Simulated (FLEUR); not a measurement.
# Collinear magnetic orders of HoAu with FLEUR

A self-consistent run ends on one state, which hangs on the start. Several orders of HoAu are started in FLEUR and their energies compared.

Method: PBE with U = 6.7 eV, J = 0.7 eV on Ho f; all-electron FLAPW, Dirac cores, scalar-relativistic bands, in FLEUR MaX-R8.1.

**1. The structure**

Symmetry: Pm-3m, No. 221, cubic system. Conventional cell: a = 3.541 Å, b = 3.541 Å, c = 3.541 Å, α = 90.00°, β = 90.00°, γ = 90.00°. Nearest to Ho lie 8 Au at 3.07 Å. Nearest to Au lie 8 Ho at 3.07 Å. Farther neighbours are not listed.

**2. Start 1: ferro +**

The parallel start comes first: it shows whether parallel moments hold. A Hubbard U acts on the open shell, since semilocal functionals spread its electrons too much.

The file n_mmp_mat seeds the f occupations with whole cubic orbitals by Hund's first rule, so that the U acts from the first pass. inpgen writes inp.xml from crystal.txt; cutoffs, mixing, functional, smearing and local orbitals are then set in the file. The k list default-1 (kpts.xml, not shown) is a Γ-centred 6×6×6 mesh; where the ranks do not divide the number of points, some are split in two of half the weight.

Input file inp.xml:

```
<?xml version="1.0" encoding="UTF-8" standalone="no"?>
<fleurInput fleurInputVersion="0.39">
   <comment>
      HoAu
   </comment>
   <calculationSetup>
      <cutoffs Kmax="3.6" Gmax="10.8" GmaxXC="10.8" numbands="0"/>
      <scfLoop itmax="130" minDistance="0.0001" maxIterBroyd="15" imix="Anderson" alpha="0.05" precondParam="0.0" spinf="2.0" sdNocoIR="T"/>
      <coreElectrons ctail="T" frcor="F" kcrel="0" coretail_lmax="0"/>
      <xcFunctional name="pbe" relativisticCorrections="F"/>
      <magnetism jspins="2"/>
      <soc l_soc="F" theta="0.0" phi="0.0" spav="F"/>
      <expertModes spex="0" secvar="F"/>
      <geometryOptimization l_f="F" forcealpha="1.0" forcemix="BFGS" epsdisp="0.00001" epsforce="0.00001"/>
      <ldaU l_linMix="F" mixParam="0.05" spinf="1.0"/>
   </calculationSetup>
   <cell>
      <bzIntegration valenceElectrons="38.0" mode="hist" fermiSmearingEnergy="0.00293995">
         <kPointListSelection listName="default-1"/>
         <xi:include xmlns:xi="http://www.w3.org/2001/XInclude" href="kpts.xml"> </xi:include>
      </bzIntegration>
      <xi:include xmlns:xi="http://www.w3.org/2001/XInclude" href="sym.xml"> </xi:include>
      <bulkLattice scale="1.0">
         <bravaisMatrix>
            <row-1>    6.6915202072085993     0.0000000000000000     0.0000000000000000</row-1>
            <row-2>    0.0000000000000000     6.6915202072085993     0.0000000000000000</row-2>
            <row-3>    0.0000000000000000     0.0000000000000000     6.6915202072085993</row-3>
         </bravaisMatrix>
      </bulkLattice>
   </cell>
   <atomSpecies>
      <species name="Holmium (H4.001" element="Ho" atomicNumber="67">
         <mtSphere radius="2.8" gridPoints="925" logIncrement="0.014"/>
         <atomicCutoffs lmax="10" lnonsphr="8"/>
         <electronConfig flipSpins="F">
            <coreConfig>(1s1/2) (2s1/2) (2p1/2) (2p3/2) (3s1/2) (3p1/2) (3p3/2) (4s1/2) (3d3/2) (3d5/2) (4p1/2) (4p3/2) (4d3/2) (4d5/2)</coreConfig>
            <valenceConfig>(5s1/2) (5p1/2) (5p3/2) (6s1/2) (4f5/2) (4f7/2)</valenceConfig>
            <stateOccupation state="(4f5/2)" spinUp="3.0" spinDown="1.7142857142857"/>
            <stateOccupation state="(4f7/2)" spinUp="4.0" spinDown="2.2857142857143"/>
         </electronConfig>
         <energyParameters s="6" p="6" d="5" f="4"/>
         <ldaU l="3" U="6.7" J="0.7" l_amf="F"/>
         <lo type="SCLO" l="0" n="5" eDeriv="0"/>
         <lo type="SCLO" l="1" n="5" eDeriv="0"/>
      </species>
      <species name="Gold (Au)" element="Au" atomicNumber="79">
         <mtSphere radius="2.8" gridPoints="925" logIncrement="0.015"/>
         <atomicCutoffs lmax="10" lnonsphr="8"/>
         <electronConfig flipSpins="F">
            <coreConfig>(1s1/2) (2s1/2) (2p1/2) (2p3/2) (3s1/2) (3p1/2) (3p3/2) (4s1/2) (3d3/2) (3d5/2) (4p1/2) (4p3/2) (5s1/2) (4d3/2) (4d5/2) (4f5/2) (4f7/2)</coreConfig>
            <valenceConfig>(5p1/2) (5p3/2) (6s1/2) (5d3/2) (5d5/2)</valenceConfig>
            <stateOccupation state="(6s1/2)" spinUp="0.500000" spinDown="0.500000"/>
         </electronConfig>
         <energyParameters s="6" p="6" d="5" f="5"/>
         <lo type="SCLO" l="1" n="5" eDeriv="0"/>
      </species>
   </atomSpecies>
   <atomGroups>
      <atomGroup species="Holmium (H4.001">
         <relPos label="                   1">1.000/2.000 1.000/2.000 1.000/2.000</relPos>
         <force calculate="T" relaxXYZ="TTT"/>
      </atomGroup>
      <atomGroup species="Gold (Au)">
         <relPos label="                   2">.0000000000 .0000000000 .0000000000</relPos>
         <force calculate="T" relaxXYZ="TTT"/>
      </atomGroup>
   </atomGroups>
   <output dos="F" band="F" slice="F">
      <bandDOS minEnergy="-.5*Htr" maxEnergy="0.5*Htr" sigma="0.015" storeEVData="T"/>
      <plotting iplot="0" polar="F">
         <plot TwoD="T" vec1="  1.0  0.0  0.0" vec2="  0.0  1.0  0.0" vec3="  0.0  0.0  1.0" zero="  0.0  0.0  0.0" file="plot"/>
      </plotting>
      <moessbauerParams electricFieldGradient="F" isomerShift="F" coreHyperfine="F" valenceHyperfine="F"/>
   </output>
</fleurInput>
```

Input file crystal.txt:

```
HoAu
&input film=F cartesian=F /
3.54100000000  0.00000000000  0.00000000000
0.00000000000  3.54100000000  0.00000000000
0.00000000000  0.00000000000  3.54100000000
1.8897261246
1.0 1.0 1.0

2
67 0.50000000000  0.50000000000  0.50000000000 : 4.001
79 0.00000000000  0.00000000000  0.00000000000

&kpt div1=6 div2=6 div3=6 gamma=T /
```

Run with:

```sh
OMP_NUM_THREADS=1 inpgen -f crystal.txt > inpgen.log  # inp.xml is then edited as shown
OMP_NUM_THREADS=1 mpirun -n 4 fleur_MPI > fleur.log
```

The log of the run:

```text
Welcome to FLEUR        (www.flapw.de)
      MaX-Release 8.1          (www.max-centre.eu)

 ========== k-point set info ==========
 Selected k-point list: default-1
 k-point list type: mesh
 6 x 6 x 6
 Number of k points: 20

 ------------Calculation Setup---------------------------
 Number of MPI-tasks      :            4
 Number of PE/node        :            4
 Number of OMP-threads    :            1
 k-points in parallel     :            4
 pe's per k-point         :            1
 No of k-point loops      :            5
 Eigenvalue solver        :       lapack
 Number of basis functions:          263
 Approximate size of matrices (H+S) per k-point:         0.001 GB
 --------------------------------------------------------
 Iteration:     1   Distance:      53.06947064 me/bohr^3
 Iteration:     2   Distance:      49.01828860 me/bohr^3
 Iteration:     3   Distance:      38.67454087 me/bohr^3
 Iteration:     4   Distance:      78.54987191 me/bohr^3
 Iteration:     5   Distance:      69.30973785 me/bohr^3
 Iteration:     6   Distance:       7.02950681 me/bohr^3
 Iteration:     7   Distance:       6.58754755 me/bohr^3
 Iteration:     8   Distance:       4.03648331 me/bohr^3
 Iteration:     9   Distance:       3.14976916 me/bohr^3
 Iteration:    10   Distance:       1.00335136 me/bohr^3
 Iteration:    11   Distance:       0.95548339 me/bohr^3
 Iteration:    12   Distance:       0.35598802 me/bohr^3
 Iteration:    13   Distance:       0.19634169 me/bohr^3
 Iteration:    14   Distance:       0.05847782 me/bohr^3
 Iteration:    15   Distance:       0.00987297 me/bohr^3
 Iteration:    16   Distance:       0.00780989 me/bohr^3
 Iteration:    17   Distance:       0.00394052 me/bohr^3
 Iteration:    18   Distance:       0.00149947 me/bohr^3
 Iteration:    19   Distance:       0.00069240 me/bohr^3
 Iteration:    20   Distance:       0.00066770 me/bohr^3
 Iteration:    21   Distance:       0.00019286 me/bohr^3
 Iteration:    22   Distance:       0.00007651 me/bohr^3

 ********************************************************************
 Run finished successfully
 Stop message:
   all done
 ********************************************************************

--- out.xml (last complete iteration) ---
<iteration numberForCurrentRun="   22" overallNumber="   22">
         [... left out ...]
         <bandgap value="0.0187451411" units="eV"/>
         <sumValenceSingleParticleEnergies value="-12.1731109536" units="Htr"/>
         <FermiEnergy value="0.3854805569" units="Htr"/>
         <valenceDensity>
            <mtCharges spin="1">
               <mtCharge atomType="1" total="11.5962935" s="1.1364896" p="3.0349625" d="0.4281113" f="6.9912318"/>
               <mtCharge atomType="2" total="8.2091667" s="0.4666848" p="3.2601424" d="4.4715125" f="0.0076433"/>
            </mtCharges>
            <mtCharges spin="2">
               <mtCharge atomType="1" total="7.5497150" s="1.1301666" p="3.0221941" d="0.3721577" f="3.0197670"/>
               <mtCharge atomType="2" total="8.2198225" s="0.4745812" p="3.2565260" d="4.4789389" f="0.0069273"/>
            </mtCharges>
            <spinDependentCharge spin="1" total="21.0330745" interstitial="1.2276143" mtSpheres="19.8054602"/>
            <spinDependentCharge spin="2" total="16.9669255" interstitial="1.1973880" mtSpheres="15.7695375"/>
            <totalCharge value="38.0000000000"/>
         </valenceDensity>
         [... left out ...]
         <allElectronCharges>
            <spinDependentCharge spin="1" total="75.0330745" interstitial="1.2276788" mtSpheres="73.8053957"/>
            <spinDependentCharge spin="2" total="70.9669255" interstitial="1.1974527" mtSpheres="69.7694728"/>
            <totalCharge value="145.9999999812"/>
         </allElectronCharges>
         <magneticMomentsInMTSpheres units="muBohr">
            <globalMagMoment atomType="1" vec="0.00000   0.00000   4.04658"/>
            <localMagMoment atomType="1" vec="0.00000   0.00000   4.04658"/>
            <globalMagMoment atomType="2" vec="0.00000   0.00000  -0.01066"/>
            <localMagMoment atomType="2" vec="0.00000   0.00000  -0.01066"/>
         </magneticMomentsInMTSpheres>
         <moessbauerParams unitsHFF="kG" unitsIS="e/bohr^3" unitsEFG="Htr/bohr^2">
         </moessbauerParams>
         <totalEnergy value="   -31676.5360614872" units="Htr">
            <sumOfEigenvalues value="   -19463.2410032002">
               <coreElectrons value="-19451.0678922466"/>
               <valenceElectrons value="-12.1731109536"/>
            </sumOfEigenvalues>
            <densityCoulombPotentialIntegral value="-54413.5432043239"/>
            <densityEffectivePotentialIntegral value="-55247.3115371814"/>
            <chargeDenXCDenIntegral value="-637.3444034009"/>
            <FockExchangeEnergyValence value="0.0000000000"/>
            <FockExchangeEnergyCore value="0.0000000000"/>
            <atomTypeDependentContributions atomType="1">
               <electronNucleiInteractionDifferentMTs value="15575.4193677979"/>
               <MadelungTerm value="-33.1058288029"/>
            </atomTypeDependentContributions>
            <atomTypeDependentContributions atomType="2">
               <electronNucleiInteractionDifferentMTs value="23984.9029947034"/>
               <MadelungTerm value="-24.1928215968"/>
            </atomTypeDependentContributions>
            <dftUCorrection value="-1.1304229955"/>
            <tkbTimesEntropy value="0.0006651036"/>
            <freeEnergy value="-31676.5367265908"/>
            <extrapolationTo0K value="-31676.5363940390"/>
         </totalEnergy>
         <ldaUDensityMatrix>
            <densityMatrixFor spin="1" atomType="1" uIndex="1" l="3" U="6.70000000" J="0.70000000">
               (+0.99845,+0.00000) (+0.00000,+0.00000) (+0.00000,+0.00000) (+0.00000,+0.00000) (-0.00020,+0.00000) (+0.00000,+0.00000) (+0.00000,+0.00000)
               (+0.00000,+0.00000) (+0.99947,+0.00000) (+0.00000,+0.00000) (+0.00000,+0.00000) (+0.00000,+0.00000) (-0.00076,+0.00000) (+0.00000,+0.00000)
               (+0.00000,+0.00000) (+0.00000,+0.00000) (+0.99855,+0.00000) (+0.00000,+0.00000) (+0.00000,+0.00000) (+0.00000,+0.00000) (-0.00020,+0.00000)
               (+0.00000,+0.00000) (+0.00000,+0.00000) (+0.00000,+0.00000) (+0.99829,+0.00000) (+0.00000,+0.00000) (+0.00000,+0.00000) (+0.00000,+0.00000)
               (-0.00020,+0.00000) (+0.00000,+0.00000) (+0.00000,+0.00000) (+0.00000,+0.00000) (+0.99855,+0.00000) (+0.00000,+0.00000) (+0.00000,+0.00000)
               (+0.00000,+0.00000) (-0.00076,+0.00000) (+0.00000,+0.00000) (+0.00000,+0.00000) (+0.00000,+0.00000) (+0.99947,+0.00000) (+0.00000,+0.00000)
               (+0.00000,+0.00000) (+0.00000,+0.00000) (-0.00020,+0.00000) (+0.00000,+0.00000) (+0.00000,+0.00000) (+0.00000,+0.00000) (+0.99845,+0.00000)
            </densityMatrixFor>
            <densityMatrixFor spin="2" atomType="1" uIndex="1" l="3" U="6.70000000" J="0.70000000">
               (+0.37805,+0.00000) (+0.00000,+0.00000) (+0.00000,+0.00000) (+0.00000,+0.00000) (-0.48010,+0.00000) (+0.00000,+0.00000) (+0.00000,+0.00000)
               (+0.00000,+0.00000) (+0.50278,+0.00000) (+0.00000,+0.00000) (+0.00000,+0.00000) (+0.00000,+0.00000) (+0.49507,+0.00000) (+0.00000,+0.00000)
               (+0.00000,+0.00000) (+0.00000,+0.00000) (+0.62597,+0.00000) (+0.00000,+0.00000) (+0.00000,+0.00000) (+0.00000,+0.00000) (-0.48010,+0.00000)
               (+0.00000,+0.00000) (+0.00000,+0.00000) (+0.00000,+0.00000) (+0.00617,+0.00000) (+0.00000,+0.00000) (+0.00000,+0.00000) (+0.00000,+0.00000)
               (-0.48010,+0.00000) (+0.00000,+0.00000) (+0.00000,+0.00000) (+0.00000,+0.00000) (+0.62597,+0.00000) (+0.00000,+0.00000) (+0.00000,+0.00000)
               (+0.00000,+0.00000) (+0.49507,+0.00000) (+0.00000,+0.00000) (+0.00000,+0.00000) (+0.00000,+0.00000) (+0.50278,+0.00000) (+0.00000,+0.00000)
               (+0.00000,+0.00000) (+0.00000,+0.00000) (-0.48010,+0.00000) (+0.00000,+0.00000) (+0.00000,+0.00000) (+0.00000,+0.00000) (+0.37805,+0.00000)
            </densityMatrixFor>
         </ldaUDensityMatrix>
         <ldaUDensityMatrixConvergence>
            <distance spin="1" distance="0.000001"/>
            <distance spin="2" distance="0.000001"/>
         </ldaUDensityMatrixConvergence>
         <densityConvergence units="me/bohr^3">
            <chargeDensity spin="1" distance="0.0000341522"/>
            <chargeDensity spin="2" distance="0.0000622790"/>
            <overallChargeDensity distance="0.0000765091"/>
            <spinDensity distance="0.0000650880"/>
         </densityConvergence>
      </iteration>
```

It took 10 s on 4 MPI ranks of AMD EPYC 9R45 (Zen 5), shared host; peak memory 0.27 GiB; 40 s of CPU time.

This step gave:

```yaml
free_energy: -861962.4758 eV
program_s_band_gap_on_this_mesh_in_a_metal_only_a_level_spacing: 0.01875 eV
magnetization: 4.066 μB
final_state: ferromagnetic
largest_moment: 4.047 μB
```

After 22 cycles the largest moment stands at 4.05 μB.

(Part 1 of 3 ends here.)

[Logs and program files are shortened in this print: banners, set-up blocks, solver, clock and traceback lines can be left out without a mark of their own.]

[Logs are printed without paths, hosts, clocks, repeated set-up lines and the standing remarks that a program may print on its own settings, such as how far it seeks lower states.]

[Hosts, paths, dates, database ids (printed as entryN), source tags and the programs' standing remarks are cut or masked in the printed files.]

[Where a cell is said to come from a database of computed structures, the database is the Materials Project.]
